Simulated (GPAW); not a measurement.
# Magnetic state of CeAl from several starts

Wanted: the moments of CeAl and the energy of each order that was tried.

Calculated with GPAW 26.7.0; PBE; plane waves with GPAW's PAW setups, scalar-relativistic.

### 1. The structure

The structure is cubic, space group Pm-3m (No. 221). Conventional cell: a = 3.673 Å, b = 3.673 Å, c = 3.673 Å, α = 90.00°, β = 90.00°, γ = 90.00°. Nearest to Ce lie 8 Al at 3.18 Å. Nearest to Al lie 8 Ce at 3.18 Å. Farther neighbours are not listed.

The cell comes from a database of computed structures and need not be the stable phase.

### 2. Order 1, typed as ferro +

The parallel start comes first: it fits the smallest cell, keeps the most symmetry and shows whether parallel moments form.

The input, order1.py:

```python
import json
import numpy as np
from ase import Atoms
from ase.parallel import paropen, parprint
from gpaw import GPAW

atoms = Atoms(['Ce', 'Al'],
    cell=[[3.673359, 0.0, 0.0],
         [0.0, 3.673359, 0.0],
         [0.0, 0.0, 3.673359]],
    scaled_positions=[[0.5, 0.5, 0.5],
         [0.0, 0.0, 0.0]],
    pbc=True,
    magmoms=[1.0, 0.0])
atoms.calc = GPAW(mode={'name': 'pw', 'ecut': 700},
    xc='PBE',
    kpts={'size': (8, 8, 8), 'gamma': True},
    occupations={'name': 'fermi-dirac', 'width': 0.05},
    convergence={'density': 1e-05, 'energy': 1e-05},
    maxiter=200,
    symmetry={'tolerance': 1e-4},
    txt='order1.txt')
e = atoms.get_potential_energy(force_consistent=True)
res = {'free_energy': e, 'energy_sigma0': atoms.get_potential_energy(), 'fermi_energy': atoms.calc.get_fermi_level()}
res['moments'] = atoms.get_magnetic_moments().tolist()
res['total'] = atoms.get_magnetic_moment()
parprint('site moments (muB):', np.round(res['moments'], 3))
parprint(f"total moment: {res['total']:.3f} muB")
parprint(f'free energy: {e:.6f} eV')
atoms.calc.write('order1.gpw')
with paropen('results.json', 'w') as f:
    json.dump(res, f)
```

Started as:

```bash
OMP_NUM_THREADS=1 python3 order1.py > order1.log
```

Log:

```text
site moments (muB): [0.596 0.002]
total moment: 0.771 muB
free energy: -9.973009 eV

--- order1.txt ---
Input parameters:
  mode=PW(ecut=700),
  convergence={'density': 1e-05, 'energy': 1e-05},
  kpts=MonkhorstPack(size=(8, 8, 8), gamma=True),
  maxiter=200,
  occupations=Occupations(name='fermi-dirac', width=0.05),
  symmetry=Symmetry(tolerance=0.0001),
  xc=XC(name='PBE')

Diagonalizing LCAO Hamiltonian
Converting LCAO to pw mode
   .--------.
  /|        |
 * |        |
 | |        |
 | |  Ce    |
 | .--------.
 |/        /
 Al-------*

Atoms  # Å, Bohr magnetons
|   | symbol |        x |        y |        z |    initial magnetic moments |
|---|--------|----------|----------|----------|-----------------------------|
| 0 |     Ce | 1.836680 | 1.836680 | 1.836680 | ( 0.0000,  0.0000,  1.0000) |
| 1 |     Al | 0.000000 | 0.000000 | 0.000000 | ( 0.0000,  0.0000,  0.0000) |

Unit cell  # Å
| periodic |        x |        y |        z |  lengths |    angles |
|----------|----------|----------|----------|----------|-----------|
|      yes | 3.673359 | 0.000000 | 0.000000 | 3.673359 | 90.000000 |
|      yes | 0.000000 | 3.673359 | 0.000000 | 3.673359 | 90.000000 |
|      yes | 0.000000 | 0.000000 | 3.673359 | 3.673359 | 90.000000 |

Number of symmetries: 48

BZ-sampling:
  Number of BZ points: 512
  Number of IBZ points: 35

  Monkhorst-Pack size: [8, 8, 8]
  Monkhorst-Pack shift: [0.0625, 0.0625, 0.0625]

K-points  # in reciprocal-cell coordinates
|     |                                coordinates |     weight |
|-----|--------------------------------------------|------------|
|   0 | (  0.00000000,   0.00000000,   0.00000000) | 0.00195312 |
|   1 | (  0.12500000,   0.00000000,   0.00000000) | 0.01171875 |
|   2 | (  0.12500000,   0.12500000,   0.00000000) | 0.02343750 |
|   3 | (  0.12500000,   0.12500000,   0.12500000) | 0.01562500 |
|   4 | (  0.25000000,   0.00000000,   0.00000000) | 0.01171875 |
|   5 | (  0.25000000,   0.12500000,   0.00000000) | 0.04687500 |
|   6 | (  0.25000000,   0.12500000,   0.12500000) | 0.04687500 |
|   7 | (  0.25000000,   0.25000000,   0.00000000) | 0.02343750 |
|   8 | (  0.25000000,   0.25000000,   0.12500000) | 0.04687500 |
|   9 | (  0.25000000,   0.25000000,   0.25000000) | 0.01562500 |
| ... |                                            |            |
|  34 | (  0.50000000,   0.50000000,   0.50000000) | 0.00195312 |

Plane wave coefficients: 2176
Cutoff: 700.0 eV

Spin-components: 2 (collinear spins)
Bands:           14
Projectors:      13
Spin-degeneracy: 1
Datatype:        complex128

Parallelization:
  kpt:    1
  domain: 1
  band:   1

Density:
  Valence electrons: 15.0
  Components: 2
  Grid points: [24 24 24]
  Charge: 0.0  # |e|

Potential:
  Grid points: [24 24 24]

species:
  Ce:
    name:    Cerium
    Z:       58.0
    valence: 12
    core:    46
    charge:  0.0  # [|e|]
    compensation charges:
      type: gauss
      rc: 0.35  # [Å]
      lmax: 2
    cutoffs:
      filter: 1.17  # [Å]
      core: 2.14  # [Å]
    projectors
    | kind |    occ | energy [eV] | rcut [Å] |
    |------|--------|-------------|----------|
    |   5s |  2.000 |     -40.589 |    1.164 |
    |   6s |  2.000 |      -3.745 |    1.164 |
    |   5p |  6.000 |     -23.225 |    1.164 |
    |   6p |  0.000 |      -1.348 |    1.164 |
    |   5d |  1.000 |      -3.058 |    1.164 |
    |   4f |  1.000 |      -5.376 |    1.164 |
    |    d |        |      24.153 |    1.164 |
    |    f |        |      21.835 |    1.164 |

    Using partial waves for Ce as LCAO basis

  Al:
    name:    Aluminium
    Z:       13.0
    valence: 3
    core:    10
    charge:  0.0  # [|e|]
    compensation charges:
      type: gauss
      rc: 0.34  # [Å]
      lmax: 2
    cutoffs:
      filter: 1.91  # [Å]
      core: 2.36  # [Å]
    projectors
    | kind |    occ | energy [eV] | rcut [Å] |
    |------|--------|-------------|----------|
    |   3s |  2.000 |      -7.753 |    1.085 |
    |   3p |  1.000 |      -2.712 |    1.085 |
    |    s |        |      19.459 |    1.085 |
    |    p |        |      24.499 |    1.085 |
    |    d |        |       0.000 |    1.085 |

    Using partial waves for Al as LCAO basis

Reference energy: -247707.745930  # eV

eigensolver:
  PPCG
  Converge bands: occupied
  niter=2

density mixing:
  MSR1-Mixer
  Pratt-step length: 0.05
  Maximum mixing coefficient: 0.75
  Old densities: 10
  SVD Regularization: 0.005
  Good broyden scale: 1.0
  Trust region scale: 1.0
  Backstep threshold: 4.0
  History deletion threshold: 6.0
  Fourier metric: weight=20.0, sigma=0.015

occupation numbers:
  Fermi-Dirac:
    width: 0.0500  # eV

poisson solver:
  ecut: 5600.0  # eV

xc functional:
  name: PBE with 2 nearest neighbor stencil

convergence criteria:
- Maximum integral of absolute [dens]ity change: 1e-05 electrons / valence electron
- Maximum [total energy] change in last 3 cyles: 1e-05 eV / valence electron
- Maximum integral of absolute [eigenst]ate change: 4e-08 eV^2 / valence electron
maximum number of iterations: 200

SCF iterations
|iter     |      energy | eigst |  dens |  magmom |
|---------|-------------|-------|-------|---------|
|iter:   1|       0s |  -15.855580 | -0.56 |       |  +0.9992|
|iter:   2|       3s |   -9.993931 | -0.27 | -0.15 |  +1.1881|
|iter:   3|       6s |   -9.907243 | -0.83 | -0.94 |  +1.1762|
|iter:   4|       9s |   -9.999084 | -0.57 | -1.08 |  +1.0883|
|iter:   5|      12s |  -10.226749 | -0.70 | -1.11 |  +0.9374|
|iter:   6|      15s |  -10.038162 | -1.18 | -1.01 |  +0.8906|
|iter:   7|      18s |   -9.935380 | -1.29 | -1.18 |  +0.8966|
|iter:   8|      21s |   -9.942272 | -1.95 | -1.90 |  +0.8651|
|iter:   9|      24s |   -9.949376 | -2.55 | -1.94 |  +0.8403|
|iter:  10|      27s |   -9.943534 | -2.93 | -1.81 |  +0.8362|
|iter:  11|      29s |   -9.945417 | -3.12 | -2.24 |  +0.8384|
|iter:  12|      32s |   -9.943069 | -3.22 | -2.08 |  +0.8203|
|iter:  13|      35s |   -9.944401 | -3.14 | -2.49 |  +0.7893|
|iter:  14|      38s |   -9.943628 | -4.06 | -2.44 |  +0.7839|
|iter:  15|      41s |   -9.943443 | -4.03 | -2.93 |  +0.7769|
|iter:  16|      44s |   -9.943520 | -4.87 | -3.14 |  +0.7730|
|iter:  17|      47s |   -9.943547c| -5.32 | -3.54 |  +0.7711|
|iter:  18|      50s |   -9.943547c| -5.83 | -4.11 |  +0.7708|
|iter:  19|      53s |   -9.943545c| -6.21 | -4.50 |  +0.7709|
|iter:  20|      55s |   -9.943543c| -6.50 | -4.88 |  +0.7709|
|iter:  21|      57s |   -9.943544c| -6.69 | -5.54c|  +0.7709|
|iter:  22|      58s |   -9.943544c| -6.89 | -5.67c|  +0.7709|
|iter:  23|      60s |   -9.943545c| -6.96 | -6.03c|  +0.7709|
|iter:  24|      61s |   -9.943545c| -7.08 | -6.29c|  +0.7709|
|iter:  25|      63s |   -9.943545c| -7.15 | -6.36c|  +0.7709|
|iter:  26|      65s |   -9.943545c| -7.25 | -6.50c|  +0.7709|
|iter:  27|      66s |   -9.943545c| -7.32 | -6.66c|  +0.7709|
|iter:  28|      68s |   -9.943545c| -7.42c| -6.65c|  +0.7709|

Converged in 28 steps
Energy contributions relative to reference atoms: (reference = -247707.745930)

Energy contributions:
  Kinetic:           0.433920
  Coulomb:           1.695149
  Zero:              0.088416
  External:          0.000000
  Xc:              -12.131566
  Entropy:          -0.058928
  Spinorbit:         0.000000
  ----------------------------
  Free energy:      -9.973009
  Extrapolated:     -9.943545

dipole moment: (-6.319135, -6.319135, -6.319135)  # |e|*Ang

Total magnetic moment: (0.000000, 0.000000, 0.770940)

Local magnetic moments
|        x |        y |        z |
|----------|----------|----------|
| 0.000000 | 0.000000 | 0.595609 |  # Ce   0
| 0.000000 | 0.000000 | 0.002283 |  # Al   1

Fermi level: 9.398
Eigenvalues  # (at kpt = [0.000, 0.000, 0.000])
| band index |      eig [eV] | occ [0-1] |      eig [eV] | occ [0-1] |
|------------|---------------|-----------|---------------|-----------|
|          0 |       -25.457 |     1.000 |       -25.136 |     1.000 |
|          1 |        -7.884 |     1.000 |        -7.616 |     1.000 |
|          2 |        -7.884 |     1.000 |        -7.616 |     1.000 |
|          3 |        -7.884 |     1.000 |        -7.616 |     1.000 |
|          4 |         2.401 |     1.000 |         2.472 |     1.000 |
|          5 |         8.170 |     1.000 |         8.392 |     1.000 |
|          6 |         8.170 |     1.000 |         8.392 |     1.000 |
|          7 |         9.506 |     0.103 |         9.883 |     0.000 |
|          8 |         9.506 |     0.103 |         9.883 |     0.000 |
|          9 |         9.506 |     0.103 |         9.883 |     0.000 |
|         10 |         9.596 |     0.019 |         9.989 |     0.000 |
|         11 |         9.596 |     0.019 |         9.989 |     0.000 |
|         12 |         9.596 |     0.019 |         9.989 |     0.000 |
|         13 |         9.801 |     0.000 |        10.216 |     0.000 |

No gap
No difference between direct/indirect transitions
```

It took 74 s on 1 MPI rank of Arm Neoverse V2, shared host; peak memory 0.23 GiB.

Read from the output:

| Item | Value |
| --- | --- |
| magnetization | 0.7709 μB |
| final state | ferromagnetic |
| largest moment | 0.5956 μB |

After 28 cycles the largest moment stands at 0.596 μB.

### 3. Start 2: antiferro q=(1/2,1/2,1/2) +-

Reversing part of the moments tests the sign of the couplings between them.

This order needs a doubled cell of 4 atoms. Its mesh is chosen so that both cells sample the same points.

The input, order2.py:

```python
import json
import numpy as np
from ase import Atoms
from ase.parallel import paropen, parprint
from gpaw import GPAW

atoms = Atoms(['Ce', 'Ce', 'Al', 'Al'],
    cell=[[7.346718, 0.0, 0.0],
         [3.673359, 3.673359, 0.0],
         [3.673359, 0.0, 3.673359]],
    scaled_positions=[[0.75, 0.5, 0.5],
         [0.25, 0.5, 0.5],
         [0.0, 0.0, 0.0],
         [0.5, 0.0, 0.0]],
    pbc=True,
    magmoms=[1.0, -1.0, 0.0, 0.0])
atoms.calc = GPAW(mode={'name': 'pw', 'ecut': 700},
    xc='PBE',
    kpts={'size': (4, 8, 8), 'gamma': True},
    occupations={'name': 'fermi-dirac', 'width': 0.05},
    convergence={'density': 1e-05, 'energy': 1e-05},
    maxiter=200,
    symmetry={'tolerance': 1e-4},
    txt='order2.txt')
e = atoms.get_potential_energy(force_consistent=True)
res = {'free_energy': e, 'energy_sigma0': atoms.get_potential_energy(), 'fermi_energy': atoms.calc.get_fermi_level()}
res['moments'] = atoms.get_magnetic_moments().tolist()
res['total'] = atoms.get_magnetic_moment()
parprint('site moments (muB):', np.round(res['moments'], 3))
parprint(f"total moment: {res['total']:.3f} muB")
parprint(f'free energy: {e:.6f} eV')
atoms.calc.write('order2.gpw')
with paropen('results.json', 'w') as f:
    json.dump(res, f)
```

Started as:

```bash
OMP_NUM_THREADS=1 python3 order2.py > order2.log
```

Log:

```text
UserWarning: Initial realspace grid (45,32,32) inconsistent with symmetries.
UserWarning: Using symmetrized grid: (45,45,45).

--- order2.txt ---
Input parameters:
  mode=PW(ecut=700),
  convergence={'density': 1e-05, 'energy': 1e-05},
  kpts=MonkhorstPack(size=(4, 8, 8), gamma=True),
  maxiter=200,
  occupations=Occupations(name='fermi-dirac', width=0.05),
  symmetry=Symmetry(tolerance=0.0001),
  xc=XC(name='PBE')

Diagonalizing LCAO Hamiltonian
Converting LCAO to pw mode

                      Ce       Ce

       Al       Al

Atoms  # Å, Bohr magnetons
|   | symbol |        x |        y |        z |    initial magnetic moments |
|---|--------|----------|----------|----------|-----------------------------|
| 0 |     Ce | 9.183397 | 1.836680 | 1.836680 | ( 0.0000,  0.0000,  1.0000) |
| 1 |     Ce | 5.510039 | 1.836680 | 1.836680 | ( 0.0000,  0.0000, -1.0000) |
| 2 |     Al | 0.000000 | 0.000000 | 0.000000 | ( 0.0000,  0.0000,  0.0000) |
| 3 |     Al | 3.673359 | 0.000000 | 0.000000 | ( 0.0000,  0.0000,  0.0000) |

Number of symmetries: 8

BZ-sampling:
  Number of BZ points: 256
  Number of IBZ points: 39

  Monkhorst-Pack size: [4, 8, 8]
  Monkhorst-Pack shift: [0.125, 0.0625, 0.0625]

Plane wave coefficients: 4279
Cutoff: 700.0 eV

Spin-components: 2 (collinear spins)
Bands:           22
Projectors:      26
Spin-degeneracy: 1
Datatype:        complex128

Parallelization:
  kpt:    1
  domain: 1
  band:   1

Density:
  Valence electrons: 30.0
  Components: 2
  Grid points: [45 45 45]
  Charge: 0.0  # |e|

Potential:
  Grid points: [45 45 45]

[... setups left out ...]
Reference energy: -495415.491859  # eV

convergence criteria:
- Maximum integral of absolute [dens]ity change: 1e-05 electrons / valence electron
- Maximum [total energy] change in last 3 cyles: 1e-05 eV / valence electron
- Maximum integral of absolute [eigenst]ate change: 4e-08 eV^2 / valence electron
maximum number of iterations: 200

SCF iterations
|iter     |      energy | eigst |  dens |  magmom |
|---------|-------------|-------|-------|---------|
|iter:   1|       0s |  -31.663298 | -0.33 |       |  +0.0000|
|iter:   2|      27s |  -17.443887 | +0.45 | -0.16 |  -0.0000|
|iter:   3|      54s |  -17.811937 | +0.68 | -0.61 |  -0.0000|
|iter:   4|      81s |  -19.683574 | +0.18 | -1.05 |  -0.0000|
|iter:   5|     108s |  -19.623366 | -0.21 | -1.03 |  +0.0000|
|iter:   6|     135s |  -19.958056 | -0.42 | -1.37 |  -0.0000|
[...]
|iter:  10|     243s |  -19.808610 | -1.37 | -1.44 |  -0.0024|
|iter:  11|     270s |  -19.843744 | -1.65 | -1.89 |  +0.0038|
|iter:  12|     297s |  -19.813350 | -1.80 | -1.61 |  -0.0013|
|iter:  13|     324s |  -19.822570 | -1.86 | -2.23 |  +0.0007|
```

The job ended after 6.2 min (1 MPI rank; peak memory 0.54 GiB).

The run was cut off at its time limit.

It was cut off while still iterating. More time helps where the residual falls; where it has stalled, the mixing must change.

### 4. Run 3 (antiferro q=(0,1/2,1/2) +-)

Another pattern of signs weighs the neighbour shells otherwise.

This order needs a doubled cell of 4 atoms. Its mesh is chosen so that both cells sample the same points.

The input, order3.py:

```python
import json
import numpy as np
from ase import Atoms
from ase.parallel import paropen, parprint
from gpaw import GPAW

atoms = Atoms(['Ce', 'Ce', 'Al', 'Al'],
    cell=[[3.673359, 0.0, 0.0],
         [0.0, 7.346718, 0.0],
         [0.0, 3.673359, 3.673359]],
    scaled_positions=[[0.5, 0.0, 0.5],
         [0.5, 0.5, 0.5],
         [0.0, 0.0, 0.0],
         [0.0, 0.5, 0.0]],
    pbc=True,
    magmoms=[1.0, -1.0, 0.0, 0.0])
atoms.calc = GPAW(mode={'name': 'pw', 'ecut': 700},
    xc='PBE',
    kpts={'size': (8, 4, 8), 'gamma': True},
    occupations={'name': 'fermi-dirac', 'width': 0.05},
    convergence={'density': 1e-05, 'energy': 1e-05},
    maxiter=200,
    symmetry={'tolerance': 1e-4},
    txt='order3.txt')
e = atoms.get_potential_energy(force_consistent=True)
res = {'free_energy': e, 'energy_sigma0': atoms.get_potential_energy(), 'fermi_energy': atoms.calc.get_fermi_level()}
res['moments'] = atoms.get_magnetic_moments().tolist()
res['total'] = atoms.get_magnetic_moment()
parprint('site moments (muB):', np.round(res['moments'], 3))
parprint(f"total moment: {res['total']:.3f} muB")
parprint(f'free energy: {e:.6f} eV')
atoms.calc.write('order3.gpw')
with paropen('results.json', 'w') as f:
    json.dump(res, f)
```

Started as:

```bash
OMP_NUM_THREADS=1 python3 order3.py > order3.log
```

Log:

```text
Input parameters:
  mode=PW(ecut=700),
  convergence={'density': 1e-05, 'energy': 1e-05},
  kpts=MonkhorstPack(size=(8, 4, 8), gamma=True),
  maxiter=200,
  occupations=Occupations(name='fermi-dirac', width=0.05),
  symmetry=Symmetry(tolerance=0.0001),
  xc=XC(name='PBE')

Diagonalizing LCAO Hamiltonian
Converting LCAO to pw mode

               Ce

             Ce
         Al

       Al

Atoms  # Å, Bohr magnetons
|   | symbol |        x |        y |        z |    initial magnetic moments |
|---|--------|----------|----------|----------|-----------------------------|
[...]
|---------|-------------|-------|-------|---------|
|iter:   1|       0s |  -31.687575 | -0.16 |       |  +0.0000|
|iter:   2|      24s |  -17.473597 | +0.45 | -0.16 |  -0.0000|
|iter:   3|      49s |  -17.919573 | +0.71 | -0.60 |  +0.0004|
|iter:   4|      74s |  -19.796694 | +0.18 | -1.04 |  -0.0021|
|iter:   5|      99s |  -19.914450 | -0.18 | -1.04 |  +0.0230|
|iter:   6|     124s |  -19.788633 | -0.70 | -0.92 |  -0.0041|
[...]
|iter:  14|     323s |  -19.847182 | -2.39 | -2.16 |  +0.0190|
|iter:  15|     348s |  -19.849762 | -2.66 | -2.45 |  +0.0176|
|iter:  16|     373s |  -19.850287 | -3.14 | -2.47 |  +0.0155|
|iter:  17|     397s |  -19.850935 | -2.86 | -2.57 |  +0.0120|
```

Run time: 7.4 min. Hardware: 1 MPI rank; peak memory 0.63 GiB.

The run was cut off at its time limit.

It was cut off while still iterating. More time helps where the residual falls; where it has stalled, the mixing must change.

### 5. Run 4 (antiferro q=(0,0,1/2) +-)

Reversing part of the moments tests the sign of the couplings between them.

This order needs a doubled cell of 4 atoms. Its mesh is chosen so that both cells sample the same points.

order4.py is the script of step 4 with these lines changed:

```diff
@@ -8,8 +8,8 @@
     cell=[[3.673359, 0.0, 0.0],
-         [0.0, 7.346718, 0.0],
-         [0.0, 3.673359, 3.673359]],
-    scaled_positions=[[0.5, 0.0, 0.5],
-         [0.5, 0.5, 0.5],
+         [0.0, 3.673359, 0.0],
+         [0.0, 0.0, 7.346718]],
+    scaled_positions=[[0.5, 0.5, 0.25],
+         [0.5, 0.5, 0.75],
          [0.0, 0.0, 0.0],
-         [0.0, 0.5, 0.0]],
+         [0.0, 0.0, 0.5]],
     pbc=True,
@@ -18,3 +18,3 @@
     xc='PBE',
-    kpts={'size': (8, 4, 8), 'gamma': True},
+    kpts={'size': (8, 8, 4), 'gamma': True},
     occupations={'name': 'fermi-dirac', 'width': 0.05},
@@ -23,3 +23,3 @@
     symmetry={'tolerance': 1e-4},
-    txt='order3.txt')
+    txt='order4.txt')
 e = atoms.get_potential_energy(force_consistent=True)
@@ -31,3 +31,3 @@
 parprint(f'free energy: {e:.6f} eV')
-atoms.calc.write('order3.gpw')
+atoms.calc.write('order4.gpw')
 with paropen('results.json', 'w') as f:
```

Started as:

```bash
OMP_NUM_THREADS=1 python3 order4.py > order4.log
```

Log:

```text
Input parameters:
  mode=PW(ecut=700),
  convergence={'density': 1e-05, 'energy': 1e-05},
  kpts=MonkhorstPack(size=(8, 8, 4), gamma=True),
  maxiter=200,
  occupations=Occupations(name='fermi-dirac', width=0.05),
  symmetry=Symmetry(tolerance=0.0001),
  xc=XC(name='PBE')

Diagonalizing LCAO Hamiltonian
Converting LCAO to pw mode
   .--------.
  /|        |
 * |        |
 | |  Ce    |
 | |        |
 | |        |
 | |        |
 Al|        |
 | |  Ce    |
 | .--------.
 |/        /
 Al-------*

Atoms  # Å, Bohr magnetons
[...]
[... 27 iterations left out ...]
|iter:  38|     432s |  -19.880052c| -4.79 | -3.16 |  -0.0039|
|iter:  39|     444s |  -19.880131c| -5.30 | -3.00 |  -0.0037|
|iter:  40|     456s |  -19.880186c| -5.43 | -3.30 |  -0.0037|
|iter:  41|     467s |  -19.880507 | -3.88 | -3.45 |  -0.0030|
|iter:  42|     479s |  -19.880544 | -4.25 | -3.28 |  -0.0020|
|iter:  43|     491s |  -19.880512c| -4.09 | -3.38 |  -0.0004|
|iter:  44|     503s |  -19.880494c| -4.59 | -3.65 |  +0.0001|
|iter:  45|     514s |  -19.880493c| -4.60 | -3.57 |  -0.0001|
|iter:  46|     526s |  -19.880498c| -4.87 | -3.71 |  -0.0009|
|iter:  47|     538s |  -19.880511c| -5.13 | -3.95 |  -0.0013|
```

Run time: 9.4 min. Hardware: 1 MPI rank; peak memory 0.41 GiB.

The run was cut off at its time limit.

It was cut off while still iterating. More time helps where the residual falls; where it has stalled, the mixing must change.

[end of part 1 of 2]

[Logs and program files are shortened in this print: banners, set-up blocks, solver, clock and traceback lines can be left out without a mark of their own.]

[Logs are printed without paths, hosts, clocks, repeated set-up lines and the standing remarks that a program may print on its own settings, such as how far it seeks lower states.]

[Hosts, paths, dates, database ids (printed as entryN), source tags and the programs' standing remarks are cut or masked in the printed files.]

[Where a cell is said to come from a database of computed structures, the database is the Materials Project.]
